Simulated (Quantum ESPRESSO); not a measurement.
## BN (F-43m): phonons by level of theory

Aim: how far do the phonons of BN (F-43m) hang on the functional and the potentials?

Calculated with Quantum ESPRESSO 7.5; DFT LDA, scalar-relativistic, plane waves, PseudoDojo norm-conserving pseudopotentials.

The experiments to compare with:

For BN, zinc blende (crystal, direct measurement from earlier study, 300 K), “Equation of state of cubic boron nitride at high pressures and temperatures” (2007, arxiv:cond-mat/0702656) quotes earlier work: Raman mode (TO mode at zone centre) 1053.93 ± 0.1 cm⁻¹.

This is a report of a sequence of runs, with most program output left out.

**1. Starting point**

It takes space group F-43m (No. 216, cubic). The conventional cell has a = 3.626 Å, b = 3.626 Å, c = 3.626 Å, α = 90.00°, β = 90.00°, γ = 90.00°. Nearest to B lie 4 N at 1.57 Å. Nearest to N lie 4 B at 1.57 Å. Farther neighbours and most contacts between anions are not listed.

**2. A first look**

A cheap run with smearing and empty bands tells whether the crystal has a gap, which decides between fixed occupations and smearing later on.

The input, probe.in:

```
&control
   calculation = 'scf'
   prefix = 'x'
   outdir = './tmp'
   pseudo_dir = './pseudo'
   tprnfor = .true.
   tstress = .true.
   verbosity = 'high'
/
&system
   ibrav = 0
   nat = 2
   ntyp = 2
   ecutwfc = 84.0
   occupations = 'smearing'
   smearing = 'gaussian'
   degauss = 0.01
/
&electrons
   conv_thr = 1.0d-07
   mixing_beta = 0.7
   electron_maxstep = 100
/
ATOMIC_SPECIES
 B      10.8100  B.upf
 N      14.0070  N.upf
CELL_PARAMETERS angstrom
     0.000000000    1.813001000    1.813001000
     1.813001000    0.000000000    1.813001000
     1.813001000    1.813001000    0.000000000
ATOMIC_POSITIONS crystal
 B      0.000000000   0.000000000   0.000000000
 N      0.750000000   0.750000000   0.750000000
K_POINTS automatic
 8 8 8 0 0 0
```

Launch:

```
> OMP_NUM_THREADS=1 mpirun -n 4 pw.x -nk 4 -in probe.in > probe.out
```

It took 2.2 s on 4 MPI ranks of Intel Xeon Platinum 8488C (Sapphire Rapids), shared host; 7.3 s of CPU time.

This step gave:

* volume per atom: 5.959 Å³
* pressure: -13.92 GPa
* gap on the k-mesh: 4.406 eV

A gap of 4.4 eV opens on this mesh, so the crystal is taken as an insulator; the start stands at -14 GPa.

**3. Relaxing the cell and atoms**

The relaxation runs at a cutoff a fifth above that of the response, since stress converges more slowly with the basis than frequencies do. Forces and stress are brought to rest with tight thresholds.

The input, relax.in:

```
&control
   calculation = 'vc-relax'
   prefix = 'x'
   outdir = './tmp'
   pseudo_dir = './pseudo'
   tprnfor = .true.
   tstress = .true.
   forc_conv_thr = 2.0d-05
   etot_conv_thr = 1.0d-07
   nstep = 40
/
&system
   ibrav = 0
   nat = 2
   ntyp = 2
   ecutwfc = 101
   occupations = 'fixed'
   nbnd = 6
/
&electrons
   conv_thr = 1.0d-11
   mixing_beta = 0.7
   electron_maxstep = 100
/
&ions
/
&cell
   press_conv_thr = 0.2
/
ATOMIC_SPECIES
 B      10.8100  B.upf
 N      14.0070  N.upf
CELL_PARAMETERS angstrom
     0.000000000    1.813001000    1.813001000
     1.813001000    0.000000000    1.813001000
     1.813001000    1.813001000    0.000000000
ATOMIC_POSITIONS crystal
 B      0.000000000   0.000000000   0.000000000
 N      0.750000000   0.750000000   0.750000000
K_POINTS automatic
 10 10 10 0 0 0
```

Launch:

```
> OMP_NUM_THREADS=1 mpirun -n 4 pw.x -nk 4 -in relax.in > relax.out
```

Wall time 9.3 s (4 MPI ranks).

The run stopped without converging: the BFGS search stopped short of its thresholds.

Forces and stress had fallen to the noise beside the minimum, so the last cell was taken on.

Over 6 steps the volume went from 5.959 to 5.742 Å³ an atom and the energy fell by 9.69 meV an atom.

**4. Ground state**

The response is built on this ground state, so it is converged far tighter than an energy would need. With a gap, occupations are fixed, which also allows the response to an electric field.

The input, scf.in:

```
&control
   calculation = 'scf'
   prefix = 'x'
   outdir = './tmp'
   pseudo_dir = './pseudo'
   tprnfor = .true.
   tstress = .true.
/
&system
   ibrav = 0
   nat = 2
   ntyp = 2
   ecutwfc = 84.0
   occupations = 'fixed'
   nbnd = 6
/
&electrons
   conv_thr = 1.0d-12
   mixing_beta = 0.7
   electron_maxstep = 100
/
ATOMIC_SPECIES
 B      10.8100  B.upf
 N      14.0070  N.upf
CELL_PARAMETERS angstrom
     0.000000000    1.790664547    1.790664547
     1.790664547    0.000000000    1.790664547
     1.790664547    1.790664547    0.000000000
ATOMIC_POSITIONS crystal
 B      0.000000000   0.000000000   0.000000000
 N      0.750000000   0.750000000   0.750000000
K_POINTS automatic
 10 10 10 0 0 0
```

Launch:

```
> OMP_NUM_THREADS=1 mpirun -n 4 pw.x -nk 4 -in scf.in > scf.out
```

The job ended after 3.7 s (4 MPI ranks; 13 s of CPU time).

Numbers from this step:

```
volume per atom   : 5.742 Å³
pressure          : 0.02600 GPa
gap on the k-mesh : 4.457 eV
```

The cell stands at 0.026 GPa, close enough for phonons.

**5. Zone-centre response**

At q = 0 one unit cell holds all displacements; symmetry groups them into irreducible representations that are solved one by one. The response to a field gives ε∞ and the Born charges, which polar modes need.

The input, ph.in:

```
phonons
&inputph
   prefix = 'x'
   outdir = './tmp'
   fildyn = 'g.dyn'
   tr2_ph = 1.0d-18
   epsil = .true.
/
0.000000000000 0.000000000000 0.000000000000
```

Launch:

```
> OMP_NUM_THREADS=1 mpirun -n 4 ph.x -nk 4 -in ph.in > ph.out
```

Wall time 27 s (4 MPI ranks); 1.8 min of CPU time.

Read from the output:

- miss of the charge sum rule: 5.50e-4 e
- largest acoustic frequency at the zone centre before the sum rule: 1.51 cm⁻¹
- highest optical zone-centre mode (no LO-TO term): 1069 cm⁻¹
- lowest optical zone-centre mode: 1069 cm⁻¹
- mean high-frequency dielectric constant: 4.508
- largest Born charge in size (third of the trace): 1.879 e

Born charge (rows field, columns displacement), before the sum rule (e), principal values of the symmetric part by kind of site:

```csv
atom,atoms with these values,low,middle,high,mean
B1,1,1.88,1.88,1.88,1.88
N2,1,-1.88,-1.88,-1.88,-1.88
```

In full for B1:

```
1.88 0.00 0.00
0.00 1.88 0.00
0.00 0.00 1.88
```

High-frequency dielectric tensor:

```
4.51 0.00 0.00
0.00 4.51 0.00
0.00 0.00 4.51
```

The acoustic modes at Γ come out as far as 1.5 cm⁻¹ from zero, where they should vanish, a small numerical error; the Born charges miss their sum rule by 5.5e-4 e, which is good.

**6. Modes with the sum rule**

A rigid shift of the crystal must cost nothing, but grids and finite bases break this; the acoustic sum rule is imposed before the matrix is diagonalised again. With Born charges the intensities follow, and the static dielectric tensor.

The input, dynmat.in:

```
&input
   fildyn = 'g.dyn'
   asr = 'simple'
   fileig = 'dynmat.eig'
   lperm = .true.
/
```

Launch:

```
> dynmat.x -in dynmat.in > dynmat.out
```

Elapsed: 0.83 s, on 1 thread.

Read from the output:

```yaml
mean_static_dielectric_constant: 6.678
```

Unit eigenvectors of the mass-weighted matrix after the sum rule; no LO-TO term. The modes at Γ (shares of kinetic energy by element, %):

```csv
mode,frequency (cm⁻¹),symmetry,B %,N %
1,0.0,acoustic,44,56
2,0.0,acoustic,44,56
3,0.0,acoustic,44,56
4,1068.7,T2,56,44
5,1068.7,T2,56,44
6,1068.7,T2,56,44
```

Displacements in mode 4 (1068.7 cm⁻¹), the largest set to 1:
```
B1   0.00  1.00  0.00
N2   0.00 -0.77  0.00
```

Degenerate modes summed, no LO-TO term. Lines of the infrared spectrum (strongest = 100):

```csv
position (cm⁻¹),lines merged,label,"IR intensity, relative"
1069,3,T2,100
```

Static dielectric tensor (ions relaxed, fixed cell):

```
6.68 0.00 0.00
0.00 6.68 0.00
0.00 0.00 6.68
```

The rule moves no optical mode by more than 0.1 cm⁻¹.

**7. Modes along a direction of q (1 0 0)**

A longitudinal polar mode sets up a macroscopic field that stiffens it; the term hangs on the direction from which q goes to zero.

The input, dynmat.in:

```
&input
   fildyn = 'g.dyn'
   asr = 'simple'
   fileig = 'dynmat.eig'
   q(1) = 1.0
   q(2) = 0.0
   q(3) = 0.0
/
```

Launch:

```
> dynmat.x -in dynmat.in > dynmat.out
```

Wall time 0.79 s (1 thread).

This step gave:

| Property | Result |
| --- | --- |
| highest mode moved by the LO-TO term | 1301 cm⁻¹ |

Zone-centre frequencies as printed; negative means imaginary. Modes:

```csv
mode,frequency (cm⁻¹)
1,0
2,0
3,0
4,1069
5,1069
6,1301
```

The field moves one mode, from 1069 to 1301 cm⁻¹; the others stay.

**8. Relaxation, PBE, PseudoDojo NC**

Each level has its own equilibrium cell, and frequencies belong to that cell.

The potential files change with the level, under the same file names as before.

This step: DFT PBE, scalar-relativistic, plane waves, PseudoDojo norm-conserving pseudopotentials (Quantum ESPRESSO 7.5).

Edit relax.in of step 3 so:

```diff
@@ -33,5 +33,5 @@
 CELL_PARAMETERS angstrom
-     0.000000000    1.813001000    1.813001000
-     1.813001000    0.000000000    1.813001000
-     1.813001000    1.813001000    0.000000000
+     0.000000000    1.790664547    1.790664547
+     1.790664547    0.000000000    1.790664547
+     1.790664547    1.790664547    0.000000000
 ATOMIC_POSITIONS crystal
```

Launch:

```
> OMP_NUM_THREADS=1 mpirun -n 4 pw.x -nk 4 -in relax.in > relax.out
```

Wall time 8.4 s (4 MPI ranks).

The run stopped without converging: the BFGS search stopped short of its thresholds.

Forces and stress had fallen to the noise beside the minimum, so the last cell was taken on.

Over 6 steps the volume went from 5.742 to 5.946 Å³ an atom and the energy fell by 8.60 meV an atom.

**9. Self-consistent run for the response, PBE, PseudoDojo NC**

Edit scf.in of step 4 so:

```diff
@@ -25,5 +25,5 @@
 CELL_PARAMETERS angstrom
-     0.000000000    1.790664547    1.790664547
-     1.790664547    0.000000000    1.790664547
-     1.790664547    1.790664547    0.000000000
+     0.000000000    1.811629619    1.811629619
+     1.811629619    0.000000000    1.811629619
+     1.811629619    1.811629619    0.000000000
 ATOMIC_POSITIONS crystal
```

Launch:

```
> OMP_NUM_THREADS=1 mpirun -n 4 pw.x -nk 4 -in scf.in > scf.out
```

Elapsed: 4.5 s, on 4 MPI ranks.

Numbers from this step:

* volume per atom: 5.946 Å³
* pressure: 0.042 GPa
* gap on the k-mesh: 4.525 eV

**10. Zone-centre response, PBE, PseudoDojo NC**

It starts from a fresh copy of the ground state of step 9.

ph.in is that of step 5.

Launch:

```
> OMP_NUM_THREADS=1 mpirun -n 4 ph.x -nk 4 -in ph.in > ph.out
```

Wall time 18 s (4 MPI ranks).

Read from the output:

```yaml
miss_of_the_charge_sum_rule: 5.40e-4 e
largest_acoustic_frequency_at_the_zone_centre_before_the_sum_rule: 0.53 cm⁻¹
highest_optical_zone_centre_mode_no_lo_to_term: 1029 cm⁻¹
lowest_optical_zone_centre_mode: 1029 cm⁻¹
mean_high_frequency_dielectric_constant: 4.552
largest_born_charge_in_size_third_of_the_trace: 1.910 e
```

Born charge (rows field, columns displacement), before the sum rule (e), principal values of the symmetric part by kind of site:

```csv
atom,atoms with these values,low,middle,high,mean
B1,1,1.91,1.91,1.91,1.91
N2,1,-1.91,-1.91,-1.91,-1.91
```

In full for N2:

```
-1.91  0.00  0.00
 0.00 -1.91  0.00
 0.00  0.00 -1.91
```

The acoustic modes at Γ come out as far as 0.5 cm⁻¹ from zero, where they should vanish, a small numerical error; the Born charges miss their sum rule by 5.4e-4 e, which is good.

**11. Modes with the sum rule, PBE, PseudoDojo NC**

The input, dynmat.in:

```
&input
   fildyn = 'g.dyn'
   asr = 'simple'
   fileig = 'dynmat.eig'
   lperm = .true.
/
```

Launch:

```
> dynmat.x -in dynmat.in > dynmat.out
```

The job ended after 0.77 s (1 thread).

Read from the output:

| Quantity | Value |
| --- | --- |
| mean static dielectric constant | 6.888 |

Unit eigenvectors of the mass-weighted matrix after the sum rule; no LO-TO term. Modes at Γ, with each element's share of the kinetic energy:

```csv
mode,frequency (cm⁻¹),symmetry,B %,N %
1,0.0,acoustic,44,56
2,0.0,acoustic,44,56
3,0.0,acoustic,44,56
4,1029.4,T2,56,44
5,1029.4,T2,56,44
6,1029.4,T2,56,44
```

With PBE and PseudoDojo NC the highest optical mode lies at 1029 cm⁻¹, -3.7 % from the first level, in a cell 3.6 % larger.

**12. A frozen mode, PBE, PseudoDojo NC**

The atoms are moved along one mode, by 0.015 Å at most in any Cartesian component, and the restoring forces give its frequency without the response code: a check of the response kernel of this functional.

The input, frozen.in:

```
&control
   calculation = 'scf'
   prefix = 'x'
   outdir = './tmp'
   pseudo_dir = './pseudo'
   tprnfor = .true.
/
&system
   ibrav = 0
   nat = 2
   ntyp = 2
   ecutwfc = 84.0
   occupations = 'fixed'
   nbnd = 6
/
&electrons
   conv_thr = 1.0d-11
   mixing_beta = 0.7
   electron_maxstep = 100
/
ATOMIC_SPECIES
 B      10.8100  B.upf
 N      14.0070  N.upf
CELL_PARAMETERS angstrom
     0.000000000    1.811629619    1.811629619
     1.811629619    0.000000000    1.811629619
     1.811629619    1.811629619    0.000000000
ATOMIC_POSITIONS crystal
 B      0.007342354  -0.005140918   0.000937484
 N      0.744333166   0.753967230   0.749276859
K_POINTS automatic
 10 10 10 0 0 0
```

Launch:

```
> OMP_NUM_THREADS=1 mpirun -n 4 pw.x -nk 4 -in frozen.in > frozen.out
```

Wall time 17 s (4 MPI ranks); 68 s of CPU time.

Numbers from this step:

| Property | Result |
| --- | --- |
| gap on the k-mesh | 4.275 eV |
| frequency from the forces | 1046 cm⁻¹ |
| frequency from linear response | 1029 cm⁻¹ |

The forces give 1045.7 cm⁻¹ against 1029.4 cm⁻¹ from linear response after the sum rule.

**13. The LO-TO splitting (0 0 1)**

The input, dynmat.in:

```
&input
   fildyn = 'g.dyn'
   asr = 'simple'
   fileig = 'dynmat.eig'
   q(1) = 0.0
   q(2) = 0.0
   q(3) = 1.0
/
```

Launch:

```
> dynmat.x -in dynmat.in > dynmat.out
```

Wall time 0.76 s (1 thread).

This step gave:

```yaml
highest_mode_moved_by_the_lo_to_term: 1266 cm⁻¹
```

Zone-centre frequencies as printed; negative means imaginary. Modes:

```csv
mode,frequency (cm⁻¹)
1,0
2,0
3,0
4,1029
5,1029
6,1266
```

The field moves one mode, from 1029 to 1266 cm⁻¹; the others stay.

**14. Relaxing the cell and atoms, PBEsol, PseudoDojo NC**

The potential files change with the level, under the same file names as before.

This step: DFT PBEsol, scalar-relativistic, plane waves, PseudoDojo norm-conserving pseudopotentials (Quantum ESPRESSO 7.5).

relax.in is that of step 8.

Launch:

```
> OMP_NUM_THREADS=1 mpirun -n 4 pw.x -nk 4 -in relax.in > relax.out
```

Run time: 12 s. Hardware: 4 MPI ranks; 48 s of CPU time.

Relaxation path:

```csv
step,energy less that of the first step (eV),largest force (eV/Å),pressure (GPa),volume (Å³)
1,0.0000,0.0000,8.72,11.48
2,0.0002,0.0000,-8.27,12.00
3,-0.0067,0.0000,-0.09,11.74
4,-0.0068,0.0000,0.00,11.74
5,-0.0068,0.0000,0.00,11.74
```

```csv
"conventional cell, symmetrised",before,after,change
a (Å),3.581,3.607,+0.7 %
b (Å),3.581,3.607,+0.7 %
c (Å),3.581,3.607,+0.7 %
volume (Å³/atom),5.74,5.87,+2.2 %
```

The relaxed structure:

```
CELL_PARAMETERS angstrom
0.00000 1.80369 1.80369
1.80369 0.00000 1.80369
1.80369 1.80369 0.00000
ATOMIC_POSITIONS crystal
B 0.00000 0.00000 0.00000
N 0.75000 0.75000 0.75000
```

Read from the output:

* volume per atom: 5.868 Å³
* pressure: -0.001 GPa
* gap on the k-mesh: 4.349 eV

The volume changes by +2.2 % from the cell with which this run began.

**15. Self-consistent run for the response, PBEsol, PseudoDojo NC**

Edit scf.in of step 9 so:

```diff
@@ -25,5 +25,5 @@
 CELL_PARAMETERS angstrom
-     0.000000000    1.811629619    1.811629619
-     1.811629619    0.000000000    1.811629619
-     1.811629619    1.811629619    0.000000000
+     0.000000000    1.803689469    1.803689469
+     1.803689469    0.000000000    1.803689469
+     1.803689469    1.803689469    0.000000000
 ATOMIC_POSITIONS crystal
```

Launch:

```
> OMP_NUM_THREADS=1 mpirun -n 4 pw.x -nk 4 -in scf.in > scf.out
```

Run time: 4.1 s. Hardware: 4 MPI ranks; 15 s of CPU time.

Read from the output:

* pressure: 0.015 GPa

(Continued in part 2 of 2.)

[Host names and launcher messages were left out of these logs when they were recorded.]

[Logs are printed without paths, hosts, clocks, repeated set-up lines and the standing remarks that a program may print on its own settings, such as how far it seeks lower states.]

[Hosts, paths, dates, database ids (printed as entryN), source tags and the programs' standing remarks are cut or masked in the printed files.]
